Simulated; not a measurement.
## TePdS (model structure): what the settings do to the optical spectrum

Aim: to see which settings the spectrum of TePdS (model structure) depends on, and what each costs. The structure is a model built here, which may or may not match a known phase.

Calculated with an electronic-structure code; DFT, PBE, plane-wave PAW, default files, scalar-relativistic, independent-particle optical response without local fields.

### 1. The starting structure

The cell holds 3 atoms: 1 Te, 1 Pd and 1 S. Cell: a = 3.794 Å, b = 3.794 Å, c = 28.949 Å, α = 90.0°, β = 90.0°, γ = 120.0°. All Se replaced by S in a single layer of TePdSe. Vacuum lies along c. The height across the vacuum is the one that the program set for its solve, not the one typed.

### 2. Relaxation

Spectra hang on bond lengths, so the cell is first brought to its minimum.

This step: DFT, PBE, plane-wave PAW, default files, scalar-relativistic, relaxation.

File input.yaml:

```yaml
crystal:
  lattice:
    - [3.7938896, 0.0, 0.0]
    - [-1.8969448, 3.28560478, 0.0]
    - [0.0, 0.0, 18.66527267]
  atoms:
    - { symbol: Te, position: [0.66666667, 0.33333333, 0.56896872] }
    - { symbol: Pd, position: [0.0, 0.0, 0.49652134] }
    - { symbol: S, position: [0.33333333, 0.66666667, 0.43103128] }
  periodic: [true, true, false]
kpoints:
  mp_grid: { grid: [8, 8, 1] }
scf:
  occupations: { method: fermi_dirac, width: 0.05 }
hamiltonian:
  xc: pbe
  pseudopotentials: { kind: paw }
output:
  forces: true
  stress: true
relax:
  f_tol: 0.02
  max_steps: 50
  cell: {}
```

On the command line:

```console
> dft run input.yaml --threads 4 --pin off --max-ram 8192MiB --backend cpu --events-out ev --progress --plain --runs-dir out
```

Numbers of over 12 decimals in the logs are rounded to 6 here.

Log:

```text
[...]
F+E_penalty+E_count = -14855.31166111 eV   max|allowed force component| = 5.732e-4 eV/Å   (the final SCF, on the basis selected at the relaxed cell)
  cell:  # Å, volume = 361.8764 Å³
    - [3.799233, 0.0, 0]
    - [-1.899617, 3.290233, 0]
    - [0, 0, 28.949280]
  atoms:
    - { symbol: Te, position: [0.666667, 0.333333, 0.368493] }
    - { symbol: Pd, position: [1.6851954066809976e-18, 0, 0.318413] }
    - { symbol: S, position: [0.333333, 0.666667, 0.277988] }
[key lines of the parts left out:]
SCF converged after 8 iterations
Free energy (F): -14855.311661 eV
Fermi energy:    -5.182172 eV
P = ½ c Tr σ = 0.0011 N/m
```

It took 7 s on 4 threads of Intel Xeon 6975P-C (Granite Rapids), shared host; peak memory 0.73 GiB.

With the open boundary the program solves in a cell lengthened to 28.9 Å along the normal; volumes below are of that cell.

Relaxation path:

```
step  energy less that of the first step (eV)  largest force component (eV/Å)  volume (Å³)
   1                                   0.0000                          1.0352       360.86
   2                                  -0.0207                          0.5689       363.90
   3                                  -0.0441                          0.1327       362.77
   4                                  -0.0451                          0.0246       361.67
   5                                  -0.0451                          0.0007       361.88
  6*                                  -0.0451                          0.0006       361.88
```

Relaxation steps marked * repeat the geometry before them on a plane-wave basis chosen anew for their cell, so energy and pressure can jump there.

The run keeps the 6 symmetry operations that it works with, so distortions that break them were not tested.

```
cell as run  before  after  change
      a (Å)   3.794  3.799  +0.1 %
      b (Å)   3.794  3.799  +0.1 %
```

The atoms that moved most (Å, along periodic axes as changes of fractional coordinates times the final cell, across vacuum about the mean position):

```
atom     dx     dy      dz  length
 Pd2  0.000  0.000  -0.050   0.050
 Te1  0.000  0.000   0.048   0.048
```

The relaxed structure:

```
Te Pd S
1.0
     3.79923    0.00000    0.00000
    -1.89962    3.29023    0.00000
     0.00000    0.00000   28.94928
Te Pd S
1 1 1
Direct
  0.66667 0.33333 0.36849
  0.00000 0.00000 0.31841
  0.33333 0.66667 0.27799
```

The relaxation ends with a largest force component of 5.7e-4 eV/Å.

### 3. Spectrum

The spectrum is a sum over vertical transitions between filled and empty bands at the fixed density, so many empty bands are needed.

This step: DFT, PBE, plane-wave PAW, default files, scalar-relativistic, independent-particle optical response without local fields.

File input.yaml:

```yaml
crystal:
  lattice:
    - [3.7992332401, 0.0, 0.0]
    - [-1.8996166201, 3.2902325009, 0.0]
    - [0.0, 0.0, 28.949279858]
  atoms:
    - { symbol: Te, position: [0.6666666667, 0.3333333333, 0.3684928158] }
    - { symbol: Pd, position: [0.0, 0.0, 0.3184132526] }
    - { symbol: S, position: [0.3333333333, 0.6666666667, 0.27798767] }
  periodic: [true, true, false]
kpoints:
  mp_grid: { grid: [8, 8, 1] }
scf:
  occupations: { method: fixed }
hamiltonian:
  xc: pbe
  pseudopotentials: { kind: paw }
output:
  optics:
    e_range: [0, 10]
    de: 0.05
    sigma: 0.1
    nscf_kmesh: { grid: [15, 15, 1] }
    bands: { spectra_wanted_up_to: 10 }
```

Log:

```text
[...]
Crystal: 3 atoms, lattice volume = 361.876 Å³
Basis set: ecut = 420 eV, 7093 PW (Γ)
Bands: 24, of which v1, the nominal top of the filled ones, is band 20 counted from 1 (19 counted from 0)
[...]
k-points: 10 of 64 (time reversal used)
[...]
SCF 1 converged in 15 iterations: F = -14855.311607 eV  dr2 = 9.72e-12
[...]
SCF converged after 15 iterations
Free energy (F): -14855.311607 eV
[...]
Fermi energy:    -5.425290 eV
[...]
(head of the table of spectra)
# eps_inf(xx yy zz) = 7.977237 7.977237 2.942693
# eps_inf_bands = all
# eps_inf_summed_bands(xx yy zz) = 7.932109 7.932109 2.893593
# eps_inf_completed(xx yy zz) = 7.977237 7.977237 2.942693
# k_sum = mesh_cells
# eps2_relative_error = 0.0016
# eps_inf_relative_error = 0.0039
# f_sum_n_eff(xx yy zz) = 17.340233 17.340233 16.851008 of n_electrons = 40.000000
# f_sum_n_eff_momentum_only(xx yy zz) = 14.738291 14.738291 14.408678
# n_bands = 51
# n_bands_set_by = photon_energy
# valid_up_to_ev = 14.764367
# evaluated_top_ev = 103.050000
# all_electron_strengths = true
# band_completion = completed
# lanczos_steps = 9
# wanted_up_to_ev = 10.000000
# change_inside_cells = 0.0008 (estimated)
```

The job ended after 21 s (4 threads; peak memory 1.4 GiB; 81 s of CPU time).

This step gave:

- static polarisability along x: 16.07 Å
- onset (0.5 % absorbance, or the direct gap if higher): 0.8221 eV
- strongest absorbance peak: 1.188 eV
- peak absorbance: 15.51 %
- least direct gap on the mesh: 0.8221 eV
- bands summed: 51
- spectra valid up to: 14.76 eV
- program's estimate of the k-sum error in Im epsilon: 0.16 %
- electrons in the f-sum: 17.34

The absorbance of the free sheet, E ∥ x or y has structure finer than the step of the table below, so its rows give means over 0.25 eV, whole bins alone (the curve runs from 0 to 10 eV). Peaks (eV: height): 1.200: 15.5, 2.200: 13.9, 4.200: 6.47, 6.300: 11.9, 7.350: 12.4, 9.250: 8.90.

Absorbance of the free sheet, E ∥ x or y against photon energy; means over each step:

photon energy (eV), absorbance of the free sheet, E ∥ x or y (%) and a bar:
```
     0.25        0.0 
     0.50        0.0 
     0.75        4.9 ##########
     1.00       13.1 ###########################
     1.25       14.8 ##############################
     1.50       13.2 ###########################
     1.75       10.7 ######################
     2.00        9.6 ###################
     2.25       12.9 ##########################
     2.50       12.7 ##########################
     2.75       11.2 #######################
     3.00        7.6 ###############
     3.25        6.7 #############
     3.50        5.1 ##########
     3.75        4.9 ##########
     4.00        5.3 ###########
     4.25        5.7 ############
     4.50        3.9 ########
     4.75        4.5 #########
     5.00        4.0 ########
     5.25        4.4 #########
     5.50        4.5 #########
     5.75        6.5 #############
     6.00        7.0 ##############
     6.25       10.9 ######################
     6.50       10.1 ####################
     6.75        9.0 ##################
     7.00        9.2 ###################
     7.25       10.6 #####################
     7.50       10.6 #####################
     7.75        7.7 ################
     8.00        6.6 #############
     8.25        6.4 #############
     8.50        6.3 #############
     8.75        7.7 ################
     9.00        7.8 ################
     9.25        8.8 ##################
     9.50        8.5 #################
     9.75        8.2 #################
```

### 4. Scissors of 1 eV

A scissors shift moves all empty bands up rigidly, as a cheap stand-in for the quasiparticle correction.

Edit input.yaml of step 3 so:

```diff
@@ -22,2 +22,3 @@
     sigma: 0.1
+    scissors: 1.0
     nscf_kmesh: { grid: [15, 15, 1] }
```

Log:

```text
[...]
Crystal: 3 atoms, lattice volume = 361.876 Å³
Basis set: ecut = 420 eV, 7093 PW (Γ)
Bands: 24, of which v1, the nominal top of the filled ones, is band 20 counted from 1 (19 counted from 0)
[...]
k-points: 10 of 64 (time reversal used)
[...]
SCF 1 converged in 15 iterations: F = -14855.311607 eV  dr2 = 9.72e-12
[...]
SCF converged after 15 iterations
Free energy (F): -14855.311607 eV
[...]
Fermi energy:    -5.425290 eV
[...]
(head of the table of spectra)
# eps_inf(xx yy zz) = 5.163122 5.163122 2.487819
# eps_inf_bands = all
# eps_inf_summed_bands(xx yy zz) = 5.113070 5.113070 2.431682
# eps_inf_completed(xx yy zz) = 5.163122 5.163122 2.487819
# k_sum = mesh_cells
# eps2_relative_error = 0.0016
# eps_inf_relative_error = 0.0040
# f_sum_n_eff(xx yy zz) = 16.663422 16.663422 16.029797 of n_electrons = 40.000000
# f_sum_n_eff_momentum_only(xx yy zz) = 14.185840 14.185840 13.754449
# n_bands = 46
# n_bands_set_by = photon_energy
# valid_up_to_ev = 14.482128
# evaluated_top_ev = 102.100000
# all_electron_strengths = true
# band_completion = completed
# lanczos_steps = 10
# wanted_up_to_ev = 10.000000
# change_inside_cells = 0.0011 (estimated)
```

Wall time 20 s (4 threads); peak memory 1.4 GiB; 76 s of CPU time.

Read-outs, printed or worked out from the files:

```
static polarisability along x                         : 9.591 Å
onset (0.5 % absorbance, or the direct gap if higher) : 1.822 eV
strongest absorbance peak                             : 2.171 eV
peak absorbance                                       : 24.96 %
least direct gap on the mesh                          : 1.822 eV
bands summed                                          : 46
spectra valid up to                                   : 14.48 eV
electrons in the f-sum                                : 16.66
```

The absorbance of the free sheet has structure finer than the step of the table below, so its rows give means over 0.25 eV, whole bins alone (the curve runs from 0 to 10 eV). Peaks (eV: height): base run 1.200: 15.5, 2.200: 13.9, 4.200: 6.47, 6.300: 11.9, 7.350: 12.4, 9.250: 8.90; scissors of 1 eV 2.150: 24.9, 3.200: 18.9, 7.300: 13.5, 8.350: 13.8.

The runs together. The absorbance of the free sheet by photon energy; means over each step:

```
photon energy (eV)  base run (%)  scissors of 1 eV (%)
              0.25             0                     0
              0.50        0.0249                     0
              0.75          4.93                     0
              1.00          13.1                     0
              1.25          14.8                     0
              1.50          13.2                0.0633
              1.75          10.7                  9.82
              2.00          9.60                  22.8
              2.25          12.9                  23.6
              2.50          12.7                  20.0
              2.75          11.2                  15.8
              3.00          7.57                  13.7
              3.25          6.65                  17.5
              3.50          5.05                  16.9
              3.75          4.87                  14.6
              4.00          5.28                  9.82
              4.25          5.73                  8.51
              4.50          3.89                  6.39
              4.75          4.54                  6.09
              5.00          3.97                  6.50
              5.25          4.41                  6.97
              5.50          4.51                  4.71
              5.75          6.46                  5.45
              6.00          7.00                  4.72
              6.25          10.9                  5.20
              6.50          10.1                  5.29
              6.75          9.03                  7.49
              7.00          9.22                  8.07
              7.25          10.6                  12.4
              7.50          10.6                  11.5
              7.75          7.71                  10.2
              8.00          6.59                  10.4
              8.25          6.38                  11.9
              8.50          6.29                  11.8
              8.75          7.72                  8.61
              9.00          7.82                  7.35
              9.25          8.76                  7.10
              9.50          8.51                  6.98
              9.75          8.17                  8.53
```

The static polarisability goes from 16.1 to 9.59 Å, the least direct gap goes from 0.822 to 1.82 eV, the onset goes from 0.822 to 1.82 eV and the strongest peak goes from 1.19 to 2.17 eV, at about the same cost.

### 5. A changed input

In this try the input is made faulty on purpose, to show what that does.

Edit input.yaml of step 4 so:

```diff
@@ -14,2 +14,3 @@
   occupations: { method: fixed }
+  max_iter: 60
 hamiltonian:
@@ -21,5 +22,5 @@
     de: 0.05
-    sigma: 0.1
-    scissors: 1.0
-    nscf_kmesh: { grid: [15, 15, 1] }
+    sigma: 0.05
+    nscf_kmesh: { grid: [5, 5, 1] }
     bands: { spectra_wanted_up_to: 10 }
+    kdotp_interpolation: "off"
```

Log:

```text
[...]
Crystal: 3 atoms, lattice volume = 361.876 Å³
Basis set: ecut = 420 eV, 7093 PW (Γ)
Bands: 24, of which v1, the nominal top of the filled ones, is band 20 counted from 1 (19 counted from 0)
Symmetry: 6 space group operations
[...]
k-points: 10 of 64 (time reversal used)
[...]
SCF iter   1: F=—  HF=-14855.311282 eV  |F-HF|=—  |Δ(HF+E_count)|=         —  Δρ=1.72e-3  dr2=1.33e-2  ethr=1.77e-3  ⟨swp⟩=7.5  Hψ=1327  notcnv=0  defer=20
[...]
SCF iter  15: F=-14855.311607 eV  HF=-14855.311607 eV  |F-HF|=1.09e-11  |Δ(HF+E_count)|=  1.27e-11  Δρ=1.96e-8  dr2=9.72e-12  ethr=1.00e-12  ⟨swp⟩=2.0  Hψ=557  notcnv=0
SCF 1 converged in 15 iterations: F = -14855.311607 eV  dr2 = 9.72e-12
[...]
NSCF: frozen V_eff on 5 k-points
[...]
SCF converged after 15 iterations
Free energy (F): -14855.311607 eV
[...]
Internal energy: -14855.311607 eV  (E = F + TS)
E sigma→0 (E₀):  -14855.311607 eV
Fermi energy:    -5.425290 eV
[...]
--- Band table (eV; the first three rows and the last of 10) ---
  k-point 0: bands = [... 16 lower, -7.1553, -5.9017, -5.4253, -5.4253, -3.2185, -3.2185, -1.4093, -0.3945]
  k-point 1: bands = [... 16 lower, -7.2702, -6.0442, -5.5962, -5.5588, -4.0645, -3.3987, -1.1358, -0.0633]
  k-point 2: bands = [... 16 lower, -7.6797, -6.6542, -6.0593, -5.7266, -4.7910, -3.5802, -0.5341, 0.1271]
  k-point 9: bands = [... 16 lower, -8.4206, -7.6476, -7.1268, -6.6993, -4.9012, -3.9049, 0.2254, 1.5515]
```

The job ended after 5.5 s (4 threads; peak memory 0.77 GiB; 19 s of CPU time).

The run finished. A setting was moved off its sound value on purpose, so it serves as a test and not as the result.

The fault put into the input: a coarse mesh summed at its points with narrow lines (output.optics.kdotp_interpolation = "off", output.optics.nscf_kmesh.grid = [5, 5, 1] and output.optics.sigma = 0.05).

The base run's input doesn't have this fault.

The static polarisability goes from 16.1 to 30.3 Å and the least direct gap stays at 0.822 eV, in 25 % of the base run's time. The lines are 0.05 eV wide here and 0.1 eV there, which moves peaks by itself.

The absorbance of the free sheet has structure finer than the step of the table below, so its rows give means over 0.25 eV, whole bins alone (the curve runs from 0 to 10 eV). Peaks (eV: height): sound run 1.200: 15.5, 2.200: 13.9, 4.200: 6.47, 6.300: 11.9, 7.350: 12.4, 9.250: 8.90; this run 0.850: 40.5, 1.150: 43.1, 2.400: 28.7, 2.750: 23.6, 2.950: 21.7, 6.150: 33.4, 7.300: 24.0.

The runs together. Table of absorbance of the free sheet by photon energy; means over each step:

```
photon energy (eV)  sound run (%)  this run (%)
              0.25              0             0
              0.50         0.0249             0
              0.75           4.93          16.7
              1.00           13.1          16.2
              1.25           14.8          15.9
              1.50           13.2          1.60
              1.75           10.7          9.39
              2.00           9.60          5.58
              2.25           12.9          13.6
              2.50           12.7          10.9
              2.75           11.2          13.5
              3.00           7.57          9.86
              3.25           6.65          2.67
              3.50           5.05          2.56
              3.75           4.87          4.05
              4.00           5.28          9.13
              4.25           5.73          5.33
              4.50           3.89          2.11
              4.75           4.54          5.20
              5.00           3.97          4.01
              5.25           4.41          3.83
              5.50           4.51          4.99
              5.75           6.46          7.69
              6.00           7.00          5.91
              6.25           10.9          15.7
              6.50           10.1          5.51
              6.75           9.03          7.81
              7.00           9.22          7.16
              7.25           10.6          13.9
              7.50           10.6          2.16
              7.75           7.71          3.25
              8.00           6.59          11.6
              8.25           6.38          7.63
              8.50           6.29          6.15
              8.75           7.72          7.04
              9.00           7.82          9.67
              9.25           8.76          8.42
              9.50           8.51          10.0
              9.75           8.17          5.02
```

(Continued in part 2 of 2.)

[Logs are printed without paths, hosts, clocks, repeated set-up lines and the standing remarks that a program may print on its own settings, such as how far it seeks lower states.]

[Hosts, paths, dates, database ids (printed as entryN), source tags and the programs' standing remarks are cut or masked in the printed files.]
